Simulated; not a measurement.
## What other settings do to the phonons of RaF2 (Fm-3m)

Aim: a phonon run on RaF2 (Fm-3m) at the usual settings, then tests of other inputs against it.

Method: DFT PBEsol, scalar-relativistic, plane waves, PAW.

The database entry behind the starting cell is an old determination (1936), so it need not match the best structure at ambient conditions.

## 1. The structure

Symmetry: Fm-3m, No. 225, cubic system. The conventional cell has a = 6.368 Å, b = 6.368 Å, c = 6.368 Å, α = 90.00°, β = 90.00°, γ = 90.00°. Nearest to Ra lie 8 F at 2.76 Å. Nearest to F lie 4 Ra at 2.76 Å. Farther neighbours and most contacts between anions are not listed.

## 2. Modes at Γ

The zone centre comes first: it holds the modes that light can see, as far as symmetry allows. The response to a homogeneous field gives the Born charges and the dielectric tensor.

input.yaml reads:

```yaml
crystal:
  lattice:
    - [0.0, 3.184, 3.184]
    - [3.184, 0.0, 3.184]
    - [3.184, 3.184, 0.0]
  atoms:
    - { symbol: Ra, position: [0.0, 0.0, 0.0] }
    - { symbol: F, position: [0.25, 0.25, 0.25] }
    - { symbol: F, position: [0.75, 0.75, 0.75] }
kpoints:
  mp_grid: { grid: [8, 8, 8] }
hamiltonian:
  xc: pbesol
scf:
  occupations: { method: fixed }
output:
  eigenvalues: true
phonons:
  method: dfpt
  dielectric: true
  rigid_motions: translations
```

Launch:

```bash
$ dft run input.yaml --threads 8 --pin off --max-ram 16384MiB --backend cpu --events-out ev --progress --plain --runs-dir out
```

Numbers of over 12 decimals in the logs are rounded to 6 here.

The log of the run:

```text
Engine: dft, x86_64-unknown-linux-gnu
Pseudopotentials: kind: paw
Pseudopotential: Ra, paw, valence charge 20, recommended cutoff 540 eV (normal), Ra.paw
Pseudopotential: F, paw, valence charge 7, recommended cutoff 420 eV (normal), F.paw
Functional definition: PBEsol
  exchange = pbesol_x
  correlation = pbesol_c
Crystal: 3 atoms, lattice volume = 64.558 Å³
Basis set: ecut = 540 eV, 1837 PW (Γ), exchange–correlation on 80×80×80 points (8 copies of the dense FFT grid, shifted against one another)
Bands: 21, of which v1, the nominal top of the filled ones, is band 17 counted from 1 (16 counted from 0)
Symmetry: 48 space group operations
k-points: 95 of 512 (irreducible under 4 space group operations, time reversal used)
Non-local potential: Ra, projectors of the file, l = 0: 3, l = 1: 3, l = 2: 3, l = 3: 3
Non-local potential: F, projectors of the file, l = 0: 2, l = 1: 2, l = 2: 1
PAW form: soft (Blöchl's): semilocal exchange-correlation on the pseudo side does not see the compensation charge
PAW frozen core: Ra, regenerated for the run's functional, and the local potential with it (the file was generated under x = pbe(κ = 0.804, μ = 0.219515), c = pbe(β = 0.066725))
PAW frozen core: F, regenerated for the run's functional, and the local potential with it (the file was generated under x = pbe(κ = 0.804, μ = 0.219515), c = pbe(β = 0.066725))
PAW one-centre angular grid: Ra, 590 points (default); XC on 64 Gauss nodes
PAW one-centre angular grid: F, 110 points (default); XC on 64 Gauss nodes
Initial density: superposition of atomic densities (chi_scale 0.1, normalization cell, long waves kept (reshape's long-wave potential 0.00 eV rms))
Initial wavefunctions: pseudopotential atomic-orbital guess
Functional: x = pbesol(κ = 0.804, μ = 0.123457), c = pbesol(β = 0.046)
SCF iter   1: F=—  HF=-16800.465905 eV  |F-HF|=—  |Δ(HF+E_count)|=         —  Δρ=2.34e-1  dr2=3.30e1  ethr=3.10e-3  ⟨swp⟩=6.3  Hψ=9154  notcnv=0  defer=137
preconditioner: auto → none  [insulator: Δε(μ)=2.249 eV  Ē_g=12.795 eV  n_scr=14 (ndim 8)  ℏωp=21.7 eV  f_vac=0.027  ε∞_Penn≈3.9]
SCF iter   2: F=—  HF=-16797.081512 eV  |F-HF|=—  |Δ(HF+E_count)|=    3.38e0  Δρ=1.97e-1  dr2=1.60e1  ethr=3.10e-3  ⟨swp⟩=4.5  Hψ=6491  notcnv=0  defer=139
SCF iter   3: F=—  HF=-16792.114390 eV  |F-HF|=—  |Δ(HF+E_count)|=    4.97e0  Δρ=3.12e-2  dr2=5.70e-1  ethr=3.10e-3  ⟨swp⟩=4.0  Hψ=4710  notcnv=0  defer=129
SCF iter   4: F=—  HF=-16792.065534 eV  |F-HF|=—  |Δ(HF+E_count)|=   4.89e-2  Δρ=1.64e-2  dr2=1.22e-1  ethr=1.68e-3  ⟨swp⟩=2.0  Hψ=4094  notcnv=0  defer=107
SCF iter   5: F=—  HF=-16792.040310 eV  |F-HF|=—  |Δ(HF+E_count)|=   2.52e-2  Δρ=1.41e-3  dr2=1.20e-3  ethr=3.60e-4  ⟨swp⟩=2.6  Hψ=3576  notcnv=0  defer=172
SCF iter   6: F=—  HF=-16792.041488 eV  |F-HF|=—  |Δ(HF+E_count)|=   1.18e-3  Δρ=3.08e-4  dr2=4.58e-5  ethr=3.53e-6  ⟨swp⟩=3.7  Hψ=3543  notcnv=0  defer=183
SCF iter   7: F=—  HF=-16792.041591 eV  |F-HF|=—  |Δ(HF+E_count)|=   1.03e-4  Δρ=5.66e-5  dr2=2.33e-6  ethr=1.35e-7  ⟨swp⟩=3.0  Hψ=3122  notcnv=0  defer=181
SCF iter   8: F=—  HF=-16792.041591 eV  |F-HF|=—  |Δ(HF+E_count)|=   1.55e-7  Δρ=2.48e-5  dr2=4.22e-7  ethr=6.85e-9  ⟨swp⟩=2.3  Hψ=2863  notcnv=0  defer=80
SCF iter   9: F=—  HF=-16792.041591 eV  |F-HF|=—  |Δ(HF+E_count)|=   7.24e-8  Δρ=3.52e-6  dr2=1.01e-8  ethr=1.24e-9  ⟨swp⟩=2.0  Hψ=2565  notcnv=0  defer=81
SCF iter  10: F=—  HF=-16792.041591 eV  |F-HF|=—  |Δ(HF+E_count)|=   1.88e-9  Δρ=5.57e-7  dr2=1.70e-10  ethr=2.98e-11  ⟨swp⟩=2.0  Hψ=2633  notcnv=0  defer=81
SCF iter  11: F=-16792.041591 eV  HF=-16792.041591 eV  |F-HF|=7.28e-12  |Δ(HF+E_count)|=  3.64e-11  Δρ=2.43e-8  dr2=1.96e-13  ethr=1.00e-12  ⟨swp⟩=11.1  Hψ=15293  notcnv=0
SCF 1 converged in 11 iterations: F = -16792.041591 eV  dr2 = 1.96e-13
  greatest PAW one-centre occupation: 0.994 electrons in one spin orbital (limit 2), on the Ra atom at site 0 (counted from 0), in its partial waves of l = 2
DFPT response loops at Γ: preconditioner auto → none (the input reference at scf.mixing.eps_inf says where Resta's filter doesn't serve); β = 0.50; Broyden in place of MSR1
SCF converged after 11 iterations
Free energy (F): -16792.041591 eV
Harris-Foulkes:  -16792.041591 eV  (|F-HF|=7.28e-12)
Internal energy: -16792.041591 eV  (E = F + TS)
E sigma→0 (E₀):  -16792.041591 eV
Fermi energy:    4.665926 eV
--- Per-component energies (eV) ---
  E_band       = -599.300162
  E_kinetic    = 738.706485
  E_local      = -4094.704487  (includes V_loc(G=0)·N_el)
  E_nonlocal   = 636.221867
  E_hartree    = 1537.417224
  E_xc         = -752.977087
  E_vxc        = -400.772349  (∫ρ·V_xc dr)
  E_paw        = -11647.006989  (= ΣΔE_a)
  E_vpaw       = -553.587467  (= ΣTr[D̂ρ^β])
  E_aug_tail   = 0.001364  (compensation charges beyond the density's cutoff)
  E_ewald      = -3210.003068
  E_core_change = 0.303100  (= ΣΔE_core)
  E_smearing   = -0.000000  (= −TS)
  E_closure    = 0.000000  (closes the sum)
  Σ components = -16792.041591   (vs F -16792.041591, Δ=0.00e0)
--- Band table (eV; the first three rows and the last of 95) ---
  k-point 0: bands = [... 13 lower, 3.1845, 4.4930, 4.4930, 4.4930, 10.6069, 14.3775, 14.3775, 16.4907]
  k-point 1: bands = [... 13 lower, 3.3569, 4.3725, 4.4876, 4.4876, 11.0044, 14.3179, 14.3179, 16.2490]
  k-point 2: bands = [... 13 lower, 3.7597, 4.1413, 4.4876, 4.4876, 11.9416, 14.2267, 14.2267, 15.5856]
  k-point 94: bands = [... 13 lower, 4.2968, 4.3133, 4.3630, 4.3630, 12.1090, 14.8371, 14.9076, 14.9076]
--- Phonons (Γ-DFPT): 2 representative perturbations + reference, on 95 of 512 k-points (Σ response iterations 7) ---
  k mesh reduced under 4 symmetry operations, with k and −k counted as one. Each operation leaves every solved perturbation unchanged. A smaller set is not considered because the run solves the response to a homogeneous field
  ASR residual: 1.270e-4 → 0.000e0 eV/Å²; symmetrization residual: 3.083e-6 eV/Å²
  ASR residual per site (eV/Å²): 1.27e-4 4.66e-6 4.66e-6
  Γ frequencies (cm⁻¹): 0.00 0.00 0.00 158.72 158.72 158.72 221.27 221.27 221.27
  ε∞ (high-frequency dielectric tensor):
        2.427023    -0.000000     0.000000
        0.000000     2.427023     0.000000
       -0.000000     0.000000     2.427023
  ε⁰ (static dielectric tensor: ions relaxed, cell fixed):
        8.910678    -0.000000     0.000000
       -0.000000     8.910678     0.000000
        0.000000     0.000000     8.910678
  ε⁰ − ε∞ (ionic part):
        6.483655    -0.000000     0.000000
       -0.000000     6.483655     0.000000
        0.000000     0.000000     6.483655
  softest optical mode at Γ: 158.72 cm⁻¹; the repairs (sum rule, projections) moved no ω² at Γ by more than (0.74 cm⁻¹)²
  Born effective charges Z* (e; rows j = field, columns β = displacement):
    site 0:
         2.64015   -0.00000    0.00000
         0.00000    2.64015    0.00000
         0.00000    0.00000    2.64015
    site 1:
        -1.32008    0.00000   -0.00000
        -0.00000   -1.32008   -0.00000
         0.00000   -0.00000   -1.32008
    site 2:
        -1.32008    0.00000    0.00000
        -0.00000   -1.32008   -0.00000
         0.00000   -0.00000   -1.32008
  Z* charge neutrality: 7.649e-6 e pre-enforcement
  k-mesh period / interband length: 36.0 Å / 1.06 Å = 33.87 at k = (0.0000, 0.0000, 0.0000), direct gap 6.114 eV — 14 or more, which is no proof of convergence
  optical modes at Γ without the LO–TO term, one row a degenerate level:
      ω (cm⁻¹)  modes    IR ((D/Å)²/amu)
        158.72      3            14.8313
        221.27      3             0.0000
  optical modes at Γ + LO–TO along q̂ = [1.0000, 0.0000, 0.0000]:
      ω (cm⁻¹)  modes    IR ((D/Å)²/amu)
        158.72      2             9.8875
        221.27      3             0.0000
        304.12      1             4.9438
  optical modes at Γ + LO–TO along q̂ = [0.0000, 1.0000, 0.0000]:
      ω (cm⁻¹)  modes    IR ((D/Å)²/amu)
        158.72      2             9.8875
        221.27      3             0.0000
        304.12      1             4.9438
  optical modes at Γ + LO–TO along q̂ = [0.0000, 0.0000, 1.0000]:
      ω (cm⁻¹)  modes    IR ((D/Å)²/amu)
        158.72      2             9.8875
        221.27      3             0.0000
        304.12      1             4.9438
```

It took 8.4 s on 8 threads of Intel Xeon 6975P-C (Granite Rapids), shared host; peak memory 1.3 GiB.

Numbers from this step:

* gap on the k-mesh: 5.941 eV
* volume per atom: 21.52 Å³
* sum-rule residual before enforcement: 1.27e-4 eV/Å²
* miss of the charge sum rule: 7.65e-6 e
* point group: m-3m
* highest optical mode at the zone centre (no LO-TO term): 221.3 cm⁻¹
* lowest optical zone-centre mode: 158.7 cm⁻¹
* mean high-frequency dielectric constant: 2.427
* largest Born charge (third of the trace): 2.640 e
* mean static dielectric constant: 8.911
* top of the zone-centre spectrum with the field: 304.1 cm⁻¹

Without the LO-TO term. Patterns of degenerate modes are one choice out of their space. Modes at Γ, with each element's share of the kinetic energy:

```csv
mode,frequency (cm⁻¹),symmetry,Ra %,F %
1,0.0,acoustic,86,14
2,0.0,acoustic,86,14
3,0.0,acoustic,86,14
4,158.7,T1u,14,86
5,158.7,T1u,14,86
6,158.7,T1u,14,86
7,221.3,T2g,0,100
8,221.3,T2g,0,100
9,221.3,T2g,0,100
```

Displacements in mode 4 (158.7 cm⁻¹), the largest set to 1:
```
Ra1  0.00 -0.01 -0.17
F2   0.00  0.08  1.00
F3   0.00  0.08  1.00
```

Displacements in mode 9 (221.3 cm⁻¹), the largest set to 1:
```
Ra1  0.00  0.00  0.00
F2  -0.09  0.78  1.00
F3   0.09 -0.78 -1.00
```

Before it was imposed, the acoustic sum rule was missed by 1.3e-4 eV/Å² and the charge sum rule by 7.6e-6 e. Small misses are needed for a sound result but don't prove that mesh and cutoff are converged. The lowest optical mode is real, 159 cm⁻¹.

## 3. Response at finite wavevector

Stability and thermal properties need the whole zone. Linear response on a 4×4×4 q mesh gives force constants as far as a supercell of that size would, and the tensors from the zone-centre run are typed in so that the long-range dipole term is interpolated apart.

input.yaml, the sections that differ from step 2:

```yaml
phonons:
  method: dfpt
  qmesh: [4, 4, 4]
  temperatures: { t_max: 400, t_step: 50 }
  qpath:
    path:
      - [[0.0, 0.0, 0.0], [0.5, 0.0, 0.5], [0.625, 0.25, 0.625]]
      - [[0.375, 0.375, 0.75], [0.0, 0.0, 0.0], [0.5, 0.5, 0.5], [0.5, 0.25, 0.75], [0.5, 0.0, 0.5]]
    npoints: 10
  non_analytic_term:
    high_frequency_dielectric_tensor: [[2.427, 0.0, 0.0], [0.0, 2.427, 0.0], [0.0, 0.0, 2.427]]
    born_effective_charges:
      - { species: Ra, tensor: [[2.6402, 0.0, 0.0], [0.0, 2.6402, 0.0], [0.0, 0.0, 2.6402]] }
      - { species: F, tensor: [[-1.3201, 0.0, 0.0], [0.0, -1.3201, 0.0], [0.0, 0.0, -1.3201]] }
      - { species: F, tensor: [[-1.3201, 0.0, 0.0], [0.0, -1.3201, 0.0], [0.0, 0.0, -1.3201]] }
    source: "zone-centre run at this cell"
# crystal, kpoints, hamiltonian, scf, output: as in step 2
```

The log of the run:

```text
Warning: phonons: the dynamical matrix that this run interpolates holds no multipole term above the dipole-dipole one, and a site of this crystal is no centre of inversion, so its interpolated transverse optical and acoustic branches and sound speeds can stay off near Gamma, and the density of states and the thermodynamics with them. What a run solves at a wave vector of phonons.qpoints, Gamma apart, where the deck admits one, is free of this, and under fd what a larger phonons.supercell samples
[...]
Crystal: 3 atoms, lattice volume = 64.558 Å³
Basis set: ecut = 540 eV, 1837 PW (Γ), exchange–correlation on 80×80×80 points (8 copies of the dense FFT grid, shifted against one another)
Bands: 21, of which v1, the nominal top of the filled ones, is band 17 counted from 1 (16 counted from 0)
Symmetry: 48 space group operations
k-points: 29 of 512
[...]
SCF iter   1: F=—  HF=-16800.465902 eV  |F-HF|=—  |Δ(HF+E_count)|=         —  Δρ=2.34e-1  dr2=3.30e1  ethr=3.10e-3  ⟨swp⟩=6.1  Hψ=2766  notcnv=0  defer=43
[...]
SCF iter  11: F=-16792.041591 eV  HF=-16792.041591 eV  |F-HF|=7.28e-12  |Δ(HF+E_count)|=  2.91e-11  Δρ=2.39e-8  dr2=1.95e-13  ethr=1.00e-12  ⟨swp⟩=11.3  Hψ=4717  notcnv=0
SCF 1 converged in 11 iterations: F = -16792.041591 eV  dr2 = 1.95e-13
[...]
NSCF: frozen V_eff on 29 k-points
[...]
DFPT response loops at q = (0, 0, 0) (fractional): preconditioner auto → none (the input reference at scf.mixing.eps_inf says where Resta's filter doesn't serve); β = 0.50; Broyden in place of MSR1
[...]
SCF converged after 11 iterations
Free energy (F): -16792.041591 eV
[...]
Internal energy: -16792.041591 eV  (E = F + TS)
E sigma→0 (E₀):  -16792.041591 eV
Fermi energy:    4.665926 eV
[...]
--- Band table (eV; the first three rows and the last of 29) ---
  k-point 0: bands = [... 13 lower, 3.1845, 4.4930, 4.4930, 4.4930, 10.6069, 14.3775, 14.3775, 16.4907]
  k-point 1: bands = [... 13 lower, 3.3569, 4.3725, 4.4876, 4.4876, 11.0044, 14.3179, 14.3179, 16.2490]
  k-point 2: bands = [... 13 lower, 3.7597, 4.1413, 4.4876, 4.4876, 11.9416, 14.2267, 14.2267, 15.5856]
  k-point 28: bands = [... 13 lower, 4.2968, 4.3133, 4.3630, 4.3630, 12.1090, 14.8371, 14.9076, 14.9076]
--- Phonons (Γ-DFPT): 2 representative perturbations + reference (Σ response iterations 7) ---
  ASR residual: 1.277e-4 → 0.000e0 eV/Å²; symmetrization residual: 2.855e-6 eV/Å²
  ASR residual per site (eV/Å²): 1.28e-4 8.90e-6 8.90e-6
  Γ frequencies (cm⁻¹): 0.00 0.00 0.00 158.72 158.72 158.72 221.27 221.27 221.27
--- Phonons (arbitrary-q DFPT): 8 irreducible q on the 4×4×4 mesh ---
  q = [0.0000, 0.0000, 0.0000] (star 1, of the zone-centre solve; hermiticity 1.89e-6, symmetrization 1.43e-12): -0.00 0.00 0.00 158.72 158.72 158.72 221.27 221.27 221.27
  q = [0.0000, 0.0000, 0.2500] (star 8, 2 solved perturbations on 288 of 512 k-point pairs; hermiticity 1.16e-6, symmetrization 1.06e-11): 36.19 36.19 73.99 164.88 164.88 206.83 212.57 212.57 289.32
[...]
q = [0.0000, 0.2500, 0.2500] (star 6, 4 solved perturbations in 528 linear systems a pass and spin channel, the states on 164 of 512 k-point pairs; hermiticity 1.11e-6, symmetrization 1.65e-12): 46.00 46.00 81.39 158.13 158.13 186.83 213.82 213.82 300.17
[...]
sum rule: each row above includes the acoustic sum rule's correction from the zone centre's row sums; it moved no ω² by more than (0.39 cm⁻¹)²
  mesh force constants: q→R imaginary residual 2.22e-18; ASR residual 1.277e-4 → 0.000e0 eV/Å²; symmetrization residual 7.994e-15 eV/Å²
  interpolated dispersion: 63 rows × 9 modes
  density of states and harmonic sums: on the 20×20×20 q-mesh, interpolated from the force constants of a 4×4×4 supercell (with the dipole–dipole term of supplied tensors)
  largest difference from the sums on the solved wave vectors: F 3.96e-3 eV, S 1.40e-5 and C_V 3.92e-6 eV/K
  zero-point energy: 0.087875 eV/cell   skipped modes (ω ≤ 0): 3   left out of the sums: 4.17e-5 of the cell's modes: C_V's classical limit lies that fraction below 3 k_B per atom; for a crystal, a wire or a layer, F and S can be off by more, and a phonons.interpolated_qmesh denser along its periods is the remedy for the sampling
```

Wall time 83 s (8 threads); peak memory 2.7 GiB; 10 min of CPU time.

Numbers from this step:

| Property | Result |
| --- | --- |
| sum-rule residual before enforcement | 1.28e-4 eV/Å² |
| lowest frequency on the path | 0 cm⁻¹ |
| highest frequency on the path or at a solved wavevector | 304.1 cm⁻¹ |
| mean frequency | 157.5 cm⁻¹ |
| Debye temperature (second moment) | 321 K |
| logarithmic mean frequency | 137.7 cm⁻¹ |
| lowest mode on the q mesh (acoustic modes at Γ apart) | 36.19 cm⁻¹ |
| zero-point energy per atom | 29.29 meV |
| heat capacity at 300 K | 23.59 J/(mol atoms K) |
| vibrational entropy at 300 K | 36 J/(mol atoms K) |
| edges of the widest gap between branches, on path and mesh | 221.3, 268.6 cm⁻¹ |

Frequencies (cm⁻¹) solved at each irreducible wavevector; negative means imaginary. Frequencies by wavevector, by row:

```csv
q in reciprocal lattice units,star,mode 1,mode 2,mode 3,mode 4,mode 5,mode 6,mode 7,mode 8,mode 9
0 0 0,1,0,0,0,158.7,158.7,158.7,221.3,221.3,221.3
0 0 0.25,8,36.2,36.2,74,164.9,164.9,206.8,212.6,212.6,289.3
0 0 -0.5,4,50.3,50.3,107.5,173.4,173.4,196.3,201.4,201.4,268.6
0 0.25 0.25,6,46,46,81.4,158.1,158.1,186.8,213.8,213.8,300.2
0 0.25 -0.5,24,60,74.5,102.9,158.1,165.4,168.4,201.1,210.7,283.6
0 0.25 -0.25,12,52.4,71.7,94.3,155.8,177.4,181.7,193.6,218.3,279.8
0 -0.5 -0.5,3,68.8,68.8,115.6,135.9,163.3,163.3,200.5,200.5,295.6
0.25 -0.5 -0.25,6,71.7,94.5,94.5,141,159.1,183.5,183.5,217.4,281.4
```

Symmetry leaves 8 wavevectors to solve. The lowest mode among them, the acoustic zeros apart, lies at q = (0, 0, 0.25) and is real, 36.2 cm⁻¹.

## 4. Test: Raman on, field off

The change under test: Raman on, field off. Against the base run the input also has no q mesh and a cap on SCF iterations.

input.yaml, the sections that differ from step 3:

```yaml
scf:
  occupations: { method: fixed }
  max_iter: 100
phonons:
  method: dfpt
  dielectric: false
  raman: true
# crystal, kpoints, hamiltonian, output: as in step 3
```

The log of the run:

```text
Error: invalid value for `phonons.raman`: set without dielectric: true under method: dfpt — Raman tensors are formed of the response to a field; remove raman, or set dielectric: true
```

It took 0.02 s on 8 threads; peak memory 0.042 GiB.

The program refused the input before any cycle.

The program's message: “Error: invalid value for `phonons.raman`: set without dielectric: true under method: dfpt — Raman tensors are formed of the response to a field; remove raman, or set dielectric: true”

The fault put into the input: Raman tensors without the field response.

(Continued in part 2 of 2.)

[Logs are printed without paths, hosts, clocks, repeated set-up lines and the standing remarks that a program may print on its own settings, such as how far it seeks lower states.]

[Hosts, paths, dates, database ids (printed as entryN), source tags and the programs' standing remarks are cut or masked in the printed files.]
